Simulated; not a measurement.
## HfS2 (P-3m1): free strain along a against strain, fitted and tested on a withheld row

System: HfS2 (P-3m1), 2 S and 1 Hf in the cell. From the study “HfS2 (P-3m1): modes against uniaxial strain along c”.

Method: DFT PBE+D3(BJ), scalar-relativistic, plane waves, PAW; PAW set soft_1. Settings shared by all rows: cutoff 420 eV. Spin-orbit coupling is left out, which can matter for the heavy elements here. Only the zone centre was solved, so an instability at another wavevector cannot show here.

Stress is positive in compression; energies are extrapolated to zero smearing, and E0 is that at rest; the edges not held and the atoms are relaxed in each cell.

Results; the value marked ? is withheld:

```tsv
strain (%)	free strain along a (%)
-4	?
-3	0.1923
-2	0.1148
-1	0.0511
0	0.0000
1	-0.0424
2	-0.0753
3	-0.1002
4	-0.1181
```

**Question.** Fit the rows given and predict the free strain along a at strain = -4 %.

**Law.** A free edge answers a strain in proportion at first, so a cubic holds the ratio and its change. In symbols, y = c0 + c1 x + c2 x² + c3 x³, both in %, with free strain along a in %.

**Fit.** Least squares on 8 rows gives c0 = -7.2143e-4, c1 = -0.046714, c2 = 0.0051976 and c3 = -2.1667e-4.

```tsv
strain (%)	computed	fit	computed − fit
-3	0.1923	0.19205	0.00025
-2	0.1148	0.11523	-0.00043
-1	0.0511	0.05141	-0.00031
0	0.0000	-0.00072	0.00072
1	-0.0424	-0.04245	0.00005
2	-0.0753	-0.07509	-0.00021
3	-0.1002	-0.09994	-0.00026
4	-0.1181	-0.11828	0.00018
```

At zero strain the ratio is −c1 = 0.0467, the Poisson ratio for this pair of directions.

**Prediction.** At strain = -4 % the law predicts 0.28316 %. The computed value is 0.2915 %, 0.00834 above the prediction (2.9 % of it). The row lies beyond the fitted rows, so this is an extrapolation. The miss is 23 times the rms residual of the fit, 0.00036.

So the prediction fails: the law follows the fitted rows but not this one.

Measured cost of this study's runs, whether or not they are used above (PBE+D3(BJ), HfS2, 3 atoms, cutoff 420 eV), all on 4 threads of Arm Neoverse V2, shared host:

| run | k-mesh | runs | wall time |
| --- | --- | --- | --- |
| cell relaxation | 9×9×6 | 1 | 12 s |
| cell relaxation | 12×12×8 | 9 | 10 to 32 s each |
| DFPT phonons | 12×12×8 | 9 | 2.1 to 2.2 min each |

[Logs are printed without paths, hosts, clocks, repeated set-up lines and the standing remarks that a program may print on its own settings, such as how far it seeks lower states.]

[Hosts, paths, dates, database ids (printed as entryN), source tags and the programs' standing remarks are cut or masked in the printed files.]
